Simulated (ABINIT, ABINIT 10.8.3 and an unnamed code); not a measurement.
**Do two plane-wave codes agree on TlBr (Pm-3m)?**

Aim: repeat a many-body step on TlBr (Pm-3m) in a second program.

Calculated with ABINIT 10.8.3 and the unnamed code; PBE and many-body steps on it, plane waves.

### Step 1. The starting structure

The structure is cubic, space group Pm-3m (No. 221). The conventional cell has a = 3.980 Å, b = 3.980 Å, c = 3.980 Å, α = 90.00°, β = 90.00°, γ = 90.00°. Nearest to Tl lie 8 Br at 3.45 Å. Nearest to Br lie 8 Tl at 3.45 Å. Farther neighbours and most contacts between anions are not listed.

The cell and positions come from the Crystallography Open Database and are kept as given unless a step says otherwise. Spin-orbit coupling is left out unless a step names it.

### Step 2. Empty states on the mesh, 4×4×4 mesh, 846 bands

This step: ABINIT 10.8.3; DFT, PBE, plane waves, norm-conserving pseudopotentials.

The sums over transitions need many empty states on a uniform mesh; this step solves for them.

run.abi reads:

```
acell 3*1.0 Angstrom
rprim 
  3.980000000000 0.000000000000 0.000000000000
  0.000000000000 3.980000000000 0.000000000000
  0.000000000000 0.000000000000 3.980000000000
ntypat 2
znucl 81 35
natom 2
typat 1 2
xred 
  0.000000000000 0.000000000000 0.000000000000
  0.500000000000 0.500000000000 0.500000000000
pp_dirpath "pseudos"
pseudos "Tl.upf, Br.upf"
ecut 34
ngkpt 4 4 4
nshiftk 1
shiftk 0 0 0
kptopt 1
chksymbreak 0
irdden 1
istwfk *1
nband 846
prtvol 0
optdriver 6
gwr_task "HDIAGO"
paral_kgb 0
occopt 1
indata_prefix "in"
outdata_prefix "out"
tmpdata_prefix "tmp"
```

The run is started by

```
$ OMP_NUM_THREADS=1 mpirun -n 8 abinit run.abi > log
```

Numbers of over 12 decimals in the logs are rounded to 6 here.

Log:

```text
.Version 10.8.3 of ABINIT. v10.8.2 released Aug 2026.

 Symmetries : space group Pm -3 m (#221); Bravais cP (primitive cubic)
[... echo of the input left out ...]
== DATASET  1 ==================================================================
-   mpi_nproc: 8, omp_nthreads: 1 (-1 if OMP is not activated)

--- !DatasetInfo
iteration_state: {dtset: 1, }
dimensions: {natom: 2, nkpt: 10, mband: 846, nsppol: 1, nspinor: 1, nspden: 1, mpw: 4068, }
cutoff_energies: {ecut:  34.0, pawecutdg:  -1.0, }
[...]
Direct band gap semiconductor
 Fundamental gap:     1.862 (eV)
   VBM:     3.826 (eV) at k: [ 5.0000E-01,  0.0000E+00,  0.0000E+00]
   CBM:     5.688 (eV) at k: [ 5.0000E-01,  0.0000E+00,  0.0000E+00]
 Direct gap:         1.862 (eV) at k: [ 5.0000E-01,  0.0000E+00,  0.0000E+00]

== END DATASET(S) ==============================================================
================================================================================

 -outvars: echo values of variables after computation  --------
           etotal      0.0000000000E+00
            nband         846
             nkpt          10
          spgroup         221
 [... the other variables as echoed above ...]

 Calculation completed.
```

This step gave:

```yaml
gap: 1.862 eV
k_of_the_valence_top: 0.5, 0, 0
k_of_the_conduction_bottom: 0.5, 0, 0
least_direct_gap: 1.862 eV
k_points_computed: 10
lowest_point_of_the_top_converged_band_above_the_valence_top: 306.1972 eV
```

On this mesh the gap is 1.862 eV.

The density comes from a self-consistent run that is not shown.

### Step 3. Screening, 4×4×4 mesh, 353 bands, screening to 247.6 eV

The RPA dielectric matrix is built and inverted for each q.

This step: RPA screening on PBE, plane waves, norm-conserving pseudopotentials.

Edit run.abi of step 2 so:

```diff
@@ -20,10 +20,11 @@
 chksymbreak 0
-irdden 1
 istwfk *1
-nband 846
-prtvol 0
-optdriver 6
-gwr_task "HDIAGO"
-paral_kgb 0
 occopt 1
+irdwfk 1
+optdriver 3
+nband 353
+ecuteps 9.1
+inclvkb 2
+awtr 1
+symchi 1
 indata_prefix "in"
```

Log:

```text
.Version 10.8.3 of ABINIT. v10.8.2 released Aug 2026.

 Symmetries : space group Pm -3 m (#221); Bravais cP (primitive cubic)
[... echo of the input left out ...]
== DATASET  1 ==================================================================
-   mpi_nproc: 8, omp_nthreads: 1 (-1 if OMP is not activated)

--- !DatasetInfo
iteration_state: {dtset: 1, }
dimensions: {natom: 2, nkpt: 10, mband: 353, nsppol: 1, nspinor: 1, nspden: 1, mpw: 4068, }
cutoff_energies: {ecut:  34.0, pawecutdg:  -1.0, }
electrons: {nelect:   3.80000000E+01, charge:   0.00000000E+00, occopt:   1.00000000E+00, tsmear:   1.00000000E-02, }

 SCREENING: Calculation of the susceptibility and dielectric matrices

 Based on a program developped by R.W. Godby, V. Olevano, G. Onida, and L. Reining.
 Incorporated in ABINIT by V. Olevano, G.-M. Rignanese, and M. Torrent.
.Using double precision arithmetic ; gwpc =  8

[... cell and pseudopotentials left out ...]
--------------------------------------------------------------------------------

 ==== K-mesh for the wavefunctions ====
 Number of points in the irreducible wedge :    10
[... list of points left out ...]
 Together with 48 symmetry operations and time-reversal symmetry
 yields    64 points in the full Brillouin Zone.

 ==== Q-mesh for the screening function ====
 Number of points in the irreducible wedge :    10
[... list of points left out ...]
 Together with 48 symmetry operations and time-reversal symmetry
 yields    64 points in the full Brillouin Zone.

 setmesh: FFT mesh size selected  =    30x   30x   30
          total number of points  =        27000

 vcoul_init : cutoff-mode = AUXILIARY_FUNCTION
 q-points for optical limit:   1
     1)      0.000010    0.000020    0.000030

- screening: taking advantage of time-reversal symmetry
- Maximum band index for partially occupied states nbvw = 19
- Remaining bands to be divided among processors   nbcw = 334
- Number of bands treated by each node ~41

 Number of electrons calculated from density =   38.0000; Expected =   38.0000
 average of density, n =  0.089318
 r_s =    1.3878
 omega_plasma =   28.8287 [eV]

 calculating chi0 at frequencies [eV] :
  1    0.000000E+00    0.000000E+00
  2    0.000000E+00    2.882866E+01

--------------------------------------------------------------------------------
  q-point number  1        q = ( 0.000000, 0.000000, 0.000000) [r.l.u.]
--------------------------------------------------------------------------------
[... chi0 elements left out ...]
 For q-point:  0.000010 0.000020 0.000030
  dielectric constant =   6.5269
  dielectric constant without local fields =   7.5530

  Average fulfillment of the sum rule on Im[epsilon] for q-point    1 :    100.33  [%]
[... wings left out ...]
  q-point number  2        q = ( 0.250000, 0.000000, 0.000000) [r.l.u.]
--------------------------------------------------------------------------------
[... chi0 elements left out ...]
  Average fulfillment of the sum rule on Im[epsilon] for q-point    2 :    112.21  [%]

 [... 8 further q-points ...]
```

Numbers from this step:

```
ε∞ with local fields, on this mesh, along the program's q direction : 6.527
the same without local fields                                       : 7.553
plasma frequency                                                    : 28.83 eV
plane waves in the screening matrix                                 : 587
```

Local fields lower ε∞ by 14 %. On a Γ-centred mesh this coarse the value itself is usually too large, while a short band sum pulls it down.

### Step 4. ABINIT, norm-conserving, Godby-Needs plasmon pole

The self-energy is evaluated for the states that the input lists, and the levels follow from it, in one-shot runs by the linearised quasiparticle equation.

This step: G0W0 on PBE, plane waves, norm-conserving pseudopotentials.

Edit run.abi of step 3 so:

```diff
@@ -23,8 +23,17 @@
 irdwfk 1
-optdriver 3
+optdriver 4
 nband 353
+gwcalctyp 0
+ecutsigx 34
+symsigma 1
+nkptgw 2
+kptgw 
+  0.5000000000 0.0000000000 0.0000000000
+  0.0000000000 0.0000000000 0.0000000000
+bdgw 
+  17 22
+  17 21
 ecuteps 9.1
-inclvkb 2
-awtr 1
-symchi 1
+irdscr 1
+ppmodel 1
 indata_prefix "in"
```

Log:

```text
.Version 10.8.3 of ABINIT. v10.8.2 released Aug 2026.

 Symmetries : space group Pm -3 m (#221); Bravais cP (primitive cubic)
[... echo of the input left out ...]
== DATASET  1 ==================================================================
-   mpi_nproc: 8, omp_nthreads: 1 (-1 if OMP is not activated)

--- !DatasetInfo
iteration_state: {dtset: 1, }
dimensions: {natom: 2, nkpt: 10, mband: 353, nsppol: 1, nspinor: 1, nspden: 1, mpw: 4068, }
cutoff_energies: {ecut:  34.0, pawecutdg:  -1.0, }
electrons: {nelect:   3.80000000E+01, charge:   0.00000000E+00, occopt:   1.00000000E+00, tsmear:   1.00000000E-02, }

 SIGMA: Calculation of the GW corrections

 Based on a program developped by R.W. Godby, V. Olevano, G. Onida, and L. Reining.
 Incorporated in ABINIT by V. Olevano, G.-M. Rignanese, and M. Torrent.
.Using double precision arithmetic ; gwpc =  8

[... cell and pseudopotentials left out ...]
--------------------------------------------------------------------------------

 ==== K-mesh for the wavefunctions ====
 Number of points in the irreducible wedge :    10
[... list of points left out ...]
 Together with 48 symmetry operations and time-reversal symmetry
 yields    64 points in the full Brillouin Zone.

 ==== Q-mesh for screening function ====
 Number of points in the irreducible wedge :    10
[... list of points left out ...]
 Together with 48 symmetry operations and time-reversal symmetry
 yields    64 points in the full Brillouin Zone.

 vcoul_init : cutoff-mode = AUXILIARY_FUNCTION
 q-points for optical limit:   1
     1)      0.000010    0.000020    0.000030
 setmesh: FFT mesh size selected  =    40x   40x   40
          total number of points  =        64000

 Number of electrons calculated from density =   38.0000; Expected =   38.0000
 average of density, n =  0.089318
 r_s =    1.3878
 omega_plasma =   28.8287 [eV]

 === KS Band Gaps ===
  >>>> For spin  1
   Minimum direct gap =   1.8625 [eV], located at k-point      :   0.5000  0.0000  0.0000
   Fundamental gap    =   1.8625 [eV], Top of valence bands at :   0.5000  0.0000  0.0000
                                       Bottom of conduction at :   0.5000  0.0000  0.0000
 SIGMA fundamental parameters:
 PLASMON POLE MODEL  1
 number of plane-waves for SigmaX                 3959
 number of plane-waves for SigmaC and W            587
 number of plane-waves for wavefunctions          3959
 number of bands                                   353
 number of independent spin polarizations            1
 number of spinorial components                      1
 number of k-points in IBZ                          10
 number of q-points in IBZ                          10
 number of symmetry operations                      48
 number of k-points in BZ                           64
 number of q-points in BZ                           64
 number of frequencies for dSigma/dE                 9
 frequency step for dSigma/dE [eV]                0.25
 number of omega for Sigma on real axis              0
 max omega for Sigma on real axis  [eV]           0.00
 zcut for avoiding poles [eV]                     0.10

 EPSILON^-1 parameters (SCR file):
 dimension of the eps^-1 matrix on file            587
 dimension of the eps^-1 matrix used               587
 number of plane-waves for wavefunctions          3959
 number of bands                                   353
 number of q-points in IBZ                          10
 number of frequencies                               2
 number of real frequencies                          1
 number of imag frequencies                          1

 matrix elements of self-energy operator (all in [eV])

 Perturbative Calculation

--- !SelfEnergy_ee
iteration_state: {dtset: 1, }
kpoint     : [   0.500,    0.000,    0.000, ]
spin       : 1
KS_gap     :    1.862
QP_gap     :    3.545
Delta_QP_KS:    1.683
data: !SigmaeeData |
     Band     E0 <VxcDFT>   SigX SigC(E0)      Z dSigC/dE  Sig(E)    E-E0       E
       17   3.024 -14.779 -19.802   2.501   0.794  -0.259 -16.782  -2.003   1.020
       18   3.024 -14.779 -19.802   2.501   0.794  -0.259 -16.782  -2.003   1.020
       19   3.826 -14.940 -18.381   1.355   0.806  -0.240 -16.622  -1.682   2.144
       20   5.688  -9.447  -6.169  -3.278   0.832  -0.202  -9.447   0.001   5.689
       21   9.598 -10.016  -5.523  -4.002   0.824  -0.213  -9.611   0.405  10.002
       22   9.598 -10.016  -5.523  -4.002   0.824  -0.213  -9.611   0.405  10.002

--- !SelfEnergy_ee
iteration_state: {dtset: 1, }
kpoint     : [   0.000,    0.000,    0.000, ]
spin       : 1
KS_gap     :    8.321
QP_gap     :   10.423
Delta_QP_KS:    2.102
data: !SigmaeeData |
     Band     E0 <VxcDFT>   SigX SigC(E0)      Z dSigC/dE  Sig(E)    E-E0       E
       17   2.525 -13.885 -18.874   2.533   0.793  -0.261 -15.832  -1.947   0.578
       18   2.525 -13.885 -18.874   2.533   0.793  -0.261 -15.832  -1.947   0.578
       19   2.525 -13.885 -18.874   2.533   0.793  -0.261 -15.832  -1.947   0.578
       20  10.846  -8.544  -4.214  -4.142   0.827  -0.209  -8.389   0.155  11.001
       21  10.846  -8.544  -4.214  -4.142   0.827  -0.209  -8.389   0.155  11.001

== END DATASET(S) ==============================================================
================================================================================

 -outvars: echo values of variables after computation  --------
           etotal      0.0000000000E+00
            nband         353
             nkpt          10
          spgroup         221
 [... the other variables as echoed above ...]

 Calculation completed.
```

Numbers from this step:

```yaml
g0w0_gap_on_the_points_computed: 3.545 eV
starting_gap_on_the_mesh: 1.862 eV
k_of_the_valence_top: 0.5, 0, 0
k_of_the_conduction_bottom: 0.5, 0, 0
z_at_the_valence_top: 0.806
z_at_the_conduction_bottom: 0.832
least_direct_g0w0_gap_on_the_computed_points: 3.545 eV
```

The gap on the mesh goes from 1.86 eV to 3.54 eV, a correction of +1.68 eV.

### Step 5. The unnamed code, norm-conserving, Godby-Needs plasmon pole

This step: unnamed code; G0W0 on PBE, plane waves, norm-conserving pseudopotentials.

Now the one-shot GW correction: screening in the RPA, then the self-energy of the levels asked for.

input.yaml reads:

```yaml
crystal:
  lattice:
    - [3.98, 0.0, 0.0]
    - [0.0, 3.98, 0.0]
    - [0.0, 0.0, 3.98]
  atoms:
    - { symbol: Tl, position: [0.0, 0.0, 0.0] }
    - { symbol: Br, position: [0.5, 0.5, 0.5] }
kpoints:
  mp_grid: { grid: [4, 4, 4] }
hamiltonian:
  xc: pbe
  pseudopotentials: { kind: nc, accuracy: stringent }
scf:
  occupations: { method: fixed }
gw:
  n_empty_bands: 334
  ecut_chi: 247.62
  qp_bands: [v2, c2]
  qp_kpoints: [[0.5, 0.0, 0.0], [0.0, 0.0, 0.0]]
  screening: { model: godby_needs }
  pair_densities: pseudo
  plasmon_pole_fit_frequency: 28.8287
basis:
  ecutwfc: 925.19
```

The run is started by

```
$ dft run input.yaml --threads 8 --pin off --max-ram 14745MiB --backend cpu --events-out ev --progress --plain --runs-dir out
```

Log:

```text
Warning: basis.ecutwfc = 925.19 eV is below the records' recommended 1230 eV, and the density's cutoff is lower with it unless basis.ecutrho_ratio is high enough to keep the records' density cutoff: compare with a run at a higher cutoff
Engine: dft, x86_64-unknown-linux-gnu
Pseudopotentials: kind: nc
Pseudopotential: Tl, nc, valence charge 21, recommended cutoff 1230 eV (normal), Tl.nc.paw (PseudoDojo's, or run here from an input of PseudoDojo's; its table is named by hamiltonian.pseudopotentials.accuracy)
Pseudopotential: Br, nc, valence charge 17, recommended cutoff 1034.032677 eV (normal), Br.nc.paw (PseudoDojo's, or run here from an input of PseudoDojo's; its table is named by hamiltonian.pseudopotentials.accuracy)
Functional definition: PBE
  parameter kappa = 0.804
  parameter beta = 0.066725
  exchange = pbe_x(kappa = kappa, mu = beta*pi^2/3)
  correlation = pbe_c(beta = beta)
Crystal: 2 atoms, lattice volume = 63.045 Å³
Basis set: ecut = 925.19 eV, 3959 PW (Γ)
Bands: 23, of which v1, the nominal top of the filled ones, is band 19 counted from 1 (18 counted from 0)
Symmetry: 48 space group operations
Space group: Pm-3m (ITA 221), of the structure as read, at distance tolerance 4.0e-5 Å
k-points: 10 of 64
Non-local potential: Tl, projectors of the file, l = 0: 2, l = 1: 2, l = 2: 2, l = 3: 1
Non-local potential: Br, projectors of the file, l = 0: 2, l = 1: 2, l = 2: 2
Initial density: superposition of atomic densities (chi_scale 0.1, normalization cell, long waves kept (reshape's long-wave potential 0.00 eV rms))
Initial wavefunctions: pseudopotential atomic-orbital guess
Functional: x = pbe(κ = 0.804, μ = 0.219515), c = pbe(β = 0.066725)
SCF iter   1: F=—  HF=-8888.962124 eV  |F-HF|=—  |Δ(HF+E_count)|=         —  Δρ=1.08e-1  dr2=1.47e1  ethr=3.10e-3  ⟨swp⟩=5.7  Hψ=920  notcnv=0  defer=13
preconditioner: auto → Resta (q_TF=auto, 2.508 Å⁻¹)  ε∞=3.1  [insulator: Δε(μ)=0.871 eV  Ē_g=14.307 eV  n_scr=18 (ndim 8)  ℏωp=20.9 eV  f_vac=0.000  ε∞_Penn≈3.1]
SCF iter   2: F=—  HF=-8884.541528 eV  |F-HF|=—  |Δ(HF+E_count)|=    4.42e0  Δρ=2.52e-2  dr2=5.30e-1  ethr=3.10e-3  ⟨swp⟩=3.2  Hψ=562  notcnv=0  defer=12
SCF iter   3: F=—  HF=-8884.341958 eV  |F-HF|=—  |Δ(HF+E_count)|=   2.00e-1  Δρ=9.93e-3  dr2=4.79e-2  ethr=1.40e-3  ⟨swp⟩=2.8  Hψ=444  notcnv=0  defer=16
SCF iter   4: F=—  HF=-8884.328337 eV  |F-HF|=—  |Δ(HF+E_count)|=   1.36e-2  Δρ=1.63e-3  dr2=2.74e-3  ethr=1.26e-4  ⟨swp⟩=3.2  Hψ=473  notcnv=0  defer=17
SCF iter   5: F=—  HF=-8884.328556 eV  |F-HF|=—  |Δ(HF+E_count)|=   2.19e-4  Δρ=5.25e-4  dr2=2.31e-4  ethr=7.22e-6  ⟨swp⟩=2.2  Hψ=356  notcnv=0  defer=17
SCF iter   6: F=—  HF=-8884.328653 eV  |F-HF|=—  |Δ(HF+E_count)|=   9.73e-5  Δρ=1.73e-4  dr2=2.41e-5  ethr=6.08e-7  ⟨swp⟩=2.0  Hψ=381  notcnv=0  defer=17
SCF iter   7: F=—  HF=-8884.328670 eV  |F-HF|=—  |Δ(HF+E_count)|=   1.63e-5  Δρ=2.93e-5  dr2=3.74e-7  ethr=6.35e-8  ⟨swp⟩=2.1  Hψ=385  notcnv=0  defer=12
SCF iter   8: F=-8884.328670 eV  HF=-8884.328670 eV  |F-HF|=6.50e-9  |Δ(HF+E_count)|=   2.46e-7  Δρ=5.16e-6  dr2=2.89e-8  ethr=2.63e-10  ⟨swp⟩=7.0  Hψ=1022  notcnv=0
SCF 1 converged in 8 iterations: F = -8884.328670 eV  dr2 = 2.89e-8
NSCF: frozen V_eff on 10 k-points
G₀W₀ screening: q 1/10
[... further progress lines ...]
SCF converged after 8 iterations
Free energy (F): -8884.328670 eV
Harris-Foulkes:  -8884.328670 eV  (|F-HF|=6.50e-9)
Internal energy: -8884.328670 eV  (E = F + TS)
E sigma→0 (E₀):  -8884.328670 eV
Fermi energy:    7.538502 eV
--- Per-component energies (eV) ---
  E_band       = -1127.295060
  E_kinetic    = 3604.006074
  E_local      = -7523.991977  (includes V_loc(G=0)·N_el)
  E_nonlocal   = -1146.942854
  E_hartree    = 2507.335034
  E_xc         = -1542.081846
  E_vxc        = -1075.033930  (∫ρ·V_xc dr)
  E_ewald      = -4782.653101
  E_smearing   = -0.000000  (= −TS)
  E_closure    = 0.000000  (closes the sum)
  Σ components = -8884.328670   (vs F -8884.328670, Δ=0.00e0)
--- Band table (eV; the first three rows and the last of 10) ---
  k-point 0: bands = [... 15 lower, 2.8826, 6.2409, 6.2409, 6.2409, 14.5548, 14.5548, 14.7599, 14.7599]
  k-point 1: bands = [... 15 lower, 2.4302, 6.4767, 6.4767, 6.6205, 11.6156, 14.0210, 14.0210, 14.9319]
  k-point 2: bands = [... 15 lower, 1.9984, 6.7411, 6.7411, 7.5385, 9.3946, 13.3015, 13.3015, 15.5575]
  k-point 9: bands = [... 15 lower, 4.7743, 5.6235, 5.6235, 5.6235, 9.6792, 9.6792, 9.6792, 20.3484]
--- G₀W₀: ω_p = 28.8287 eV, 64 q-points, 334 empty bands' worth ---
  eigenvalues of the whole cell's RPA ε∞ on this k-mesh (on a slab, of 1 + 4πα/V) = 6.5582, 6.5582, 6.5582; static W/v taken at q = 0 is 0.152480
  GN-PPA: 7248960/19950265 pairs with Re ω̃² < 0 across q-mesh
  bands read: the sum over 353 bands ends inside a degenerate multiplet in 3 slots, whose members it reads at an even weight; the widest, k=0: bands 352 to 354 (counted from 1) at 2/3 each
    ik  band        ε_KS         Σx   Σc(E_QP)       V_xc       Z   E_QP_lin       E_QP  E_QP is
     0    18      6.2409   -18.9255     3.1340   -13.8794  0.7925     4.3008     4.3289  root
     0    19      6.2409   -18.9255     3.1340   -13.8794  0.7925     4.3008     4.3289  root
     0    20     14.5548    -4.2230    -4.1949    -8.5448  0.8257    14.6815    14.6816  root
     0    21     14.5548    -4.2230    -4.1949    -8.5448  0.8257    14.6815    14.6816  root
     2    18      6.7411   -19.8556     3.1145   -14.7742  0.7930     4.7471     4.7743  root
     2    19      7.5385   -18.4411     1.8220   -14.9370  0.8047     5.8403     5.8564  root
     2    20      9.3946    -6.1744    -3.3003    -9.4511  0.8308     9.3710     9.3709  root
     2    21     13.3015    -5.5300    -4.1061   -10.0187  0.8224    13.6852    13.6841  root
```

Run time: 14 s. Hardware: 8 threads; peak memory 2.4 GiB; 1.7 min of CPU time.

In the SCF lines HF is the Harris–Foulkes energy and dr2 the Hartree energy of the density residual, in eV; the loop may stop once dr2 is under the threshold and the program's other checks hold. Hψ counts applications of the Hamiltonian.

Numbers from this step:

* G0W0 gap on the points computed: 3.515 eV
* starting gap on the mesh: 1.856 eV
* Z at the valence top: 0.8047
* Z at the conduction bottom: 0.8308
* k of the valence top: 0, 0, -0.5
* k of the conduction bottom: 0, 0, -0.5
* gap by the linearised equation: 3.531 eV

Against G0W0 in ABINIT (4×4×4 mesh, 353 bands, screening to 247.6 eV, Godby-Needs plasmon pole), the gap moves by −0.030 eV.

(Continued in part 2 of 2.)

[Paths, hosts, dates, memory and timing lines, banners, echoed tables and standing remarks are left out of the program output.]

[Logs are printed without paths, hosts, clocks, repeated set-up lines and the standing remarks that a program may print on its own settings, such as how far it seeks lower states.]

[Runs of the session that timed out or met a known fault of the program may be left out.]

[Hosts, paths, dates, database ids (printed as entryN), source tags and the programs' standing remarks are cut or masked in the printed files.]

[G0W0 gaps are taken among the corrected bands and points alone; a level outside them can change the order at an edge.]

[Where the unnamed code stands beside ABINIT at settings called matched, ABINIT's density can come from a denser mesh and the files from another edition; pairs whose starting gaps differed by over 0.03 eV were left out, so agreement reads better than it is.]
